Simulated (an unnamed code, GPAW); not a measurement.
# How MgNiTe2 (model structure) absorbs and reflects light, part 2 of 3

Aim: the dielectric function of MgNiTe2 (model structure), and the optical constants that follow from it. The cell was made here by substitution or stacking, whether or not such a phase is known. It was built so: 1 of the 2 Ni atoms of the cell replaced by Mg in the P6_3/mmc structure of NiTe. The cell is first relaxed with the unnamed code.

GPAW 26.7.0; DFT, PBE, plane-wave PAW (GPAW data sets), scalar-relativistic, RPA, optical limit.

So far: The structure; Relaxation.

## (3) Ground state

The self-consistent density comes first; it also tells whether there is a gap, which decides the occupations and the need for a Drude term.

This step: DFT, PBE, plane-wave PAW (GPAW data sets), scalar-relativistic, ground state (GPAW 26.7.0).

The input, gs.py:

```python
from ase import Atoms
from ase.dft.bandgap import bandgap
from gpaw import GPAW, PW, FermiDirac

atoms = Atoms(['Te', 'Te', 'Ni', 'Mg'],
              cell=[[4.092342286398, 0.000000000000, 0.000000000000],
                    [-2.046171143199, 3.544072381002, 0.000000000000],
                    [0.000000000000, 0.000000000000, 6.223930602100]],
              scaled_positions=[[0.666666666667, 0.333333333333, 0.784750408300],
                                [0.333333333333, 0.666666666667, 0.215249591700],
                                [0.000000000000, 0.000000000000, 1.000000000000],
                                [0.000000000000, 0.000000000000, 0.500000000000]],
              pbc=[True, True, True])
atoms.set_initial_magnetic_moments([0.0, 0.0, 1.0, 0.0])
atoms.calc = GPAW(mode=PW(500), xc='PBE', kpts={'size': (6, 6, 4), 'gamma': True},
                  occupations=FermiDirac(0.05), maxiter=150, txt='gs.txt')
print('energy (eV)', atoms.get_potential_energy())
print('Fermi level (eV)', atoms.calc.get_fermi_level())
print('valence electrons', atoms.calc.get_number_of_electrons())
print('gap (eV)', bandgap(atoms.calc, output=None)[0])
print('direct gap (eV)', bandgap(atoms.calc, direct=True, output=None)[0])
print('moments', atoms.get_magnetic_moments().round(3).tolist())
atoms.calc.write('gs.gpw')
```

Started as:

```sh
OMP_NUM_THREADS=1 python gs.py
```

Numbers of over 12 decimals in the logs are rounded to 6 here.

The program printed:

```text
__  _  _
 | _ |_)|_||  |
 |__||  | ||/\| - 26.7.0

Versions:
  Python: 3.12.14
  ASE:    3.29.0
  Numpy:  2.5.5
  Scipy:  1.18.1
  Libxc:  7.0.0

Input parameters:
  mode=PW(ecut=500.0),
  kpts=MonkhorstPack(size=(6, 6, 4), gamma=True),
  maxiter=150,
  occupations=Occupations(name='fermi-dirac', width=0.05, fixmagmom=False),
  xc=XC(name='PBE')

Diagonalizing LCAO Hamiltonian
Converting LCAO to pw mode

       Ni
             Te

       Mg
         Te

Atoms  # Å, Bohr magnetons
|   | symbol |         x |        y |        z |    initial magnetic moments |
| 0 |     Te |  2.046171 | 1.181357 | 4.884232 | ( 0.0000,  0.0000,  0.0000) |
| 1 |     Te | -0.000000 | 2.362715 | 1.339699 | ( 0.0000,  0.0000,  0.0000) |
| 2 |     Ni |  0.000000 | 0.000000 | 6.223931 | ( 0.0000,  0.0000,  1.0000) |
| 3 |     Mg |  0.000000 | 0.000000 | 3.111965 | ( 0.0000,  0.0000,  0.0000) |

Unit cell  # Å
| periodic |         x |        y |        z |  lengths |     angles |
|      yes |  4.092342 | 0.000000 | 0.000000 | 4.092342 |  90.000000 |
|      yes | -2.046171 | 3.544072 | 0.000000 | 4.092342 |  90.000000 |
|      yes |  0.000000 | 0.000000 | 6.223931 | 6.223931 | 120.000000 |

Number of symmetries: 12
Symmetry operations  # r_c * U_cc + t_c -> r_c
|    | kind |            matrix            |
|  0 |  σ   |  1, 1, 0,  0,-1, 0,  0, 0, 1 |
|  1 |  S6  |  1, 1, 0, -1, 0, 0,  0, 0,-1 |
|  2 |  E   |  1, 0, 0,  0, 1, 0,  0, 0, 1 |
|  3 |  C2  |  1, 0, 0, -1,-1, 0,  0, 0,-1 |
|  4 |  C2  |  0, 1, 0,  1, 0, 0,  0, 0,-1 |
|  5 |  C3  |  0, 1, 0, -1,-1, 0,  0, 0, 1 |
|  6 |  S6  |  0,-1, 0,  1, 1, 0,  0, 0,-1 |
|  7 |  σ   |  0,-1, 0, -1, 0, 0,  0, 0, 1 |
|  8 |  σ   | -1, 0, 0,  1, 1, 0,  0, 0, 1 |
|  9 |  i   | -1, 0, 0,  0,-1, 0,  0, 0,-1 |
| 10 |  C3  | -1,-1, 0,  1, 0, 0,  0, 0, 1 |
| 11 |  C2  | -1,-1, 0,  0, 1, 0,  0, 0,-1 |

BZ-sampling:
  Number of BZ points: 144
  Number of IBZ points: 24

  Monkhorst-Pack size: [6, 6, 4]
  Monkhorst-Pack shift: [0.083333, 0.083333, 0.125]

K-points  # in reciprocal-cell coordinates
|     |                                coordinates |     weight |
|   0 | (  0.00000000,   0.00000000,   0.00000000) | 0.00694444 |
|   1 | (  0.00000000,   0.00000000,   0.25000000) | 0.01388889 |
|   2 | (  0.00000000,   0.00000000,   0.50000000) | 0.00694444 |
|   3 | (  0.16666667,   0.00000000,  -0.25000000) | 0.04166667 |
|   4 | (  0.16666667,   0.00000000,   0.00000000) | 0.04166667 |
|   5 | (  0.16666667,   0.00000000,   0.25000000) | 0.04166667 |
|   6 | (  0.16666667,   0.00000000,   0.50000000) | 0.04166667 |
|   7 | (  0.33333333,  -0.16666667,   0.00000000) | 0.04166667 |
|   8 | (  0.33333333,  -0.16666667,   0.25000000) | 0.08333333 |
|   9 | (  0.33333333,  -0.16666667,   0.50000000) | 0.04166667 |
| ... |                                            |            |
|  23 | (  0.50000000,   0.50000000,   0.50000000) | 0.02083333 |

Plane wave coefficients: 2315
Cutoff: 500.0 eV

Spin-components: 2 (collinear spins)
Bands:           28
Projectors:      21
Spin-degeneracy: 1
Datatype:        complex128

Parallelization:
  kpt:    1
  domain: 1
  band:   1

Density:
  Valence electrons: 38.0
  Components: 2
  Grid points: [24 24 35]
  Charge: 0.0  # |e|

Potential:
  Grid points: [24 24 35]

species:
  Te:
    name:    Tellurium
    id:
    Z:       52.0
    valence: 6
    core:    46
    charge:  0.0  # [|e|]
    compensation charges:
      type: gauss
      rc: 0.36  # [Å]
      lmax: 2
    cutoffs:
      filter: 2.09  # [Å]
      core: 3.17  # [Å]
    projectors
    | kind |    occ | energy [eV] | rcut [Å] |
    |   5s |  2.000 |     -15.089 |    1.180 |
    |   5p |  4.000 |      -5.955 |    1.196 |
    |    s |        |      12.123 |    1.180 |
    |    p |        |      21.256 |    1.196 |
    |    d |        |       0.000 |    1.238 |

    Using partial waves for Te as LCAO basis

  Ni:
    name:    Nickel
    id:
    Z:       28.0
    valence: 16
    core:    12
    charge:  0.0  # [|e|]
    compensation charges:
      type: gauss
      rc: 0.36  # [Å]
      lmax: 2
    cutoffs:
      filter: 2.14  # [Å]
      core: 1.98  # [Å]
    projectors
    | kind |    occ | energy [eV] | rcut [Å] |
    |   4s |  2.000 |      -5.642 |    1.164 |
    |   3p |  6.000 |     -71.394 |    1.207 |
    |   4p |  0.000 |      -1.226 |    1.207 |
    |   3d |  8.000 |      -8.875 |    1.138 |
    |    s |        |      21.570 |    1.164 |
    |    d |        |      18.337 |    1.138 |

    Using partial waves for Ni as LCAO basis

  Mg:
    name:    Magnesium
    id:
    Z:       12.0
    valence: 10
    core:    2
    charge:  0.0  # [|e|]
    compensation charges:
      type: gauss
      rc: 0.33  # [Å]
      lmax: 2
    cutoffs:
      filter: 1.86  # [Å]
      core: 0.54  # [Å]
    projectors
    | kind |    occ | energy [eV] | rcut [Å] |
    |   2s |  2.000 |     -79.840 |    1.090 |
    |   3s |  2.000 |      -4.705 |    1.090 |
    |   2p |  6.000 |     -46.613 |    1.085 |
    |   3p |  0.000 |      -1.330 |    1.085 |
    |    d |        |       0.000 |    1.037 |

    Using partial waves for Mg as LCAO basis

Reference energy: -416399.010204  # eV

eigensolver:
  PPCG
  Converge bands: occupied
  niter=2

density mixing:
  MSR1-Mixer
  Pratt-step length: 0.05
  Maximum mixing coefficient: 0.75
  Old densities: 10
  SVD Regularization: 0.005
  Good broyden scale: 1.0
  Trust region scale: 1.0
  Backstep threshold: 4.0
  History deletion threshold: 6.0
  Fourier metric: weight=20.0, sigma=0.015

occupation numbers:
  Fermi-Dirac:
    width: 0.0500  # eV

poisson solver:
  ecut: 4000.0  # eV

xc functional:
  name: PBE with 2 nearest neighbor stencil

convergence criteria:
- Maximum [total energy] change in last 3 cyles: 0.0005 eV / valence electron
- Maximum integral of absolute [dens]ity change: 0.0001 electrons / valence electron
- Maximum integral of absolute [eigenst]ate change: 4e-08 eV^2 / valence electron
maximum number of iterations: 150

SCF iterations
|iter     |      energy | eigst |  dens |  magmom |
|iter:   1||  -18.733626 | +0.24 |       |  +1.0009|
|iter:   2||  -17.310742 | -1.43 | -1.02 |  +0.9588|
|iter:   3||  -16.674633 | -1.35 | -1.13 |  +0.8153|
|iter:   4||  -16.625180 | -1.97 | -1.38 |  +0.7845|
|iter:   5||  -16.612137 | -2.18 | -1.45 |  +0.6211|
|iter:   6||  -16.625383c| -3.09 | -1.83 |  +0.4842|
|iter:   7||  -16.628368c| -3.82 | -2.30 |  +0.4129|
|iter:   8||  -16.630588c| -4.02 | -2.44 |  +0.3249|
|iter:   9||  -16.632797c| -4.04 | -2.54 |  +0.2030|
|iter:  10||  -16.633668c| -4.33 | -2.73 |  +0.1256|
|iter:  11||  -16.633959c| -4.60 | -3.09 |  +0.0551|
|iter:  12||  -16.634025c| -5.01 | -3.33 |  +0.0078|
|iter:  13||  -16.634033c| -6.01 | -3.80 |  -0.0041|
|iter:  14||  -16.634034c| -7.14 | -4.39c|  -0.0019|
|iter:  15||  -16.634033c| -7.79c| -4.67c|  +0.0000|

Converged in 15 steps
Energy contributions relative to reference atoms: (reference = -416399.010204)

Energy contributions:
  Kinetic:          22.825184
  Coulomb:         -18.166054
  Zero:              0.353113
  External:          0.000000
  Xc:              -21.633784
  Entropy:          -0.024984
  Spinorbit:         0.000000
  ----------------------------
  Free energy:     -16.646525
  Extrapolated:    -16.634033

dipole moment: (-7.039655, -12.193040, 12.462061)  # |e|*Ang

Total magnetic moment: (0.000000, 0.000000, 0.000013)

Local magnetic moments
|        x |        y |         z |
| 0.000000 | 0.000000 |  0.000014 |  # Te   0
| 0.000000 | 0.000000 |  0.000014 |  # Te   1
| 0.000000 | 0.000000 |  0.000014 |  # Ni   2
| 0.000000 | 0.000000 | -0.000001 |  # Mg   3

Fermi level: 6.826
Eigenvalues  # (at kpt = [0.000, 0.000, 0.000])
| band index |      eig [eV] | occ [0-1] |      eig [eV] | occ [0-1] |
|          0 |       -69.836 |     1.000 |       -69.836 |     1.000 |
|        ... |               |           |               |           |
|         10 |         3.601 |     1.000 |         3.601 |     1.000 |
|         11 |         3.601 |     1.000 |         3.601 |     1.000 |
|         12 |         5.126 |     1.000 |         5.127 |     1.000 |
|         13 |         5.127 |     1.000 |         5.127 |     1.000 |
|         14 |         5.285 |     1.000 |         5.285 |     1.000 |
|         15 |         6.004 |     1.000 |         6.004 |     1.000 |
|         16 |         6.004 |     1.000 |         6.004 |     1.000 |
|         17 |         6.826 |     0.503 |         6.826 |     0.503 |
|         18 |         7.268 |     0.000 |         7.268 |     0.000 |
|         19 |         7.268 |     0.000 |         7.268 |     0.000 |
|         20 |         8.970 |     0.000 |         8.970 |     0.000 |
|         21 |         9.462 |     0.000 |         9.462 |     0.000 |
|         22 |        11.815 |     0.000 |        11.815 |     0.000 |
|         23 |        11.815 |     0.000 |        11.815 |     0.000 |
|         24 |        12.796 |     0.000 |        12.796 |     0.000 |
|         25 |        13.388 |     0.000 |        13.388 |     0.000 |
|        ... |               |           |               |           |
|         27 |        13.927 |     0.000 |        13.927 |     0.000 |

No gap
No difference between direct/indirect transitions

--- standard output ---
energy (eV) -16.634033
Fermi level (eV) 6.826322
valence electrons 38.0
gap (eV) 0.0
direct gap (eV) 0.0
moments [0.0, 0.0, 0.0, -0.0]
```

Read-outs, printed or worked out from the files:

| Property | Result |
| --- | --- |
| energy | -16.63 eV |
| Fermi energy | 6.826 eV |
| electrons | 38 |

There are states at the Fermi level within the smearing, so the occupations stay smeared and the carriers get a Drude term.

## (4) Bands for the response

The response needs many more empty bands than the density does.

This step: DFT, PBE, plane-wave PAW (GPAW data sets), scalar-relativistic, bands at fixed density (GPAW 26.7.0).

The input, nscf.py:

```python
from ase.dft.bandgap import bandgap
from gpaw import GPAW, FermiDirac

calc = GPAW('gs.gpw').fixed_density(kpts={'size': (12, 12, 6), 'gamma': True}, nbands=68, convergence={'bands': 62},
                                    occupations=FermiDirac(0.05), txt='nscf.txt')
print('gap (eV)', bandgap(calc, output=None)[0])
print('direct gap (eV)', bandgap(calc, direct=True, output=None)[0])
print('top band over the Fermi level (eV)', min(calc.get_eigenvalues(kpt=k)[61] for k in range(len(calc.get_ibz_k_points()))) - calc.get_fermi_level())
calc.write('full.gpw', mode='all')
```

Started as:

```sh
OMP_NUM_THREADS=1 python nscf.py
```

The program printed:

```text
Diagonalizing LCAO Hamiltonian
Converting LCAO to pw mode
convergence criteria:
- Maximum integral of absolute [eigenst]ate change: 4e-08 eV^2 / valence electron
maximum number of iterations: 150

SCF iterations
|iter     |      energy | eigst |  dens |  magmom |
|iter:   1||             | +3.50 |       |  +0.0000|
|iter:   2||             | +2.41 |       |  +0.0000|
|iter:   3||             | +1.41 |       |  +0.0000|
|iter:   4||             | +0.43 |       |  +0.0000|
|iter:   5||             | -0.27 |       |  +0.0000|
|iter:   6||             | -0.84 |       |  +0.0000|
|iter:   7||             | -1.38 |       |  +0.0000|
|iter:   8||             | -1.91 |       |  +0.0000|
|iter:   9||             | -2.46 |       |  +0.0000|
|iter:  10||             | -2.96 |       |  +0.0000|
|iter:  11||             | -3.47 |       |  +0.0000|
|iter:  12||             | -3.95 |       |  +0.0000|
|iter:  13||             | -4.42 |       |  +0.0000|
|iter:  14||             | -4.87 |       |  +0.0000|
|iter:  15||             | -5.26 |       |  +0.0000|
|iter:  16||             | -5.61 |       |  +0.0000|
|iter:  17||             | -5.89 |       |  +0.0000|
|iter:  18||             | -6.20 |       |  +0.0000|
|iter:  19||             | -6.50 |       |  +0.0000|
|iter:  20||             | -6.77 |       |  +0.0000|
|iter:  21||             | -7.06 |       |  +0.0000|
|iter:  22||             | -7.34 |       |  +0.0000|
|iter:  23||             | -7.59c|       |  +0.0000|
SCF steps: 23
  __  _  _
 | _ |_)|_||  |
 |__||  | ||/\| - 26.7.0

Versions:
  Python: 3.12.14
  ASE:    3.29.0
  Numpy:  2.5.5
  Scipy:  1.18.1
  Libxc:  7.0.0

Input parameters:
  mode=PW(ecut=500.0),
  convergence={'bands': 62},
  gpts=array([24, 24, 35]),
  kpts=MonkhorstPack(size=(12, 12, 6), gamma=True),
  maxiter=150,
  nbands=68,
  occupations=Occupations(name='fermi-dirac', width=0.05, fixmagmom=False),
  parallel={},
  xc=XC(name='PBE')

--- standard output ---
gap (eV) 0.0
direct gap (eV) 0.0
top band over the Fermi level (eV) 26.029479
```

(Continued in part 3 of 3.)

[Machine, clock and banner lines and Python warnings are left out of the logs.]

[Logs are printed without paths, hosts, clocks, repeated set-up lines and the standing remarks that a program may print on its own settings, such as how far it seeks lower states.]

[Hosts, paths, dates, database ids (printed as entryN), source tags and the programs' standing remarks are cut or masked in the printed files.]
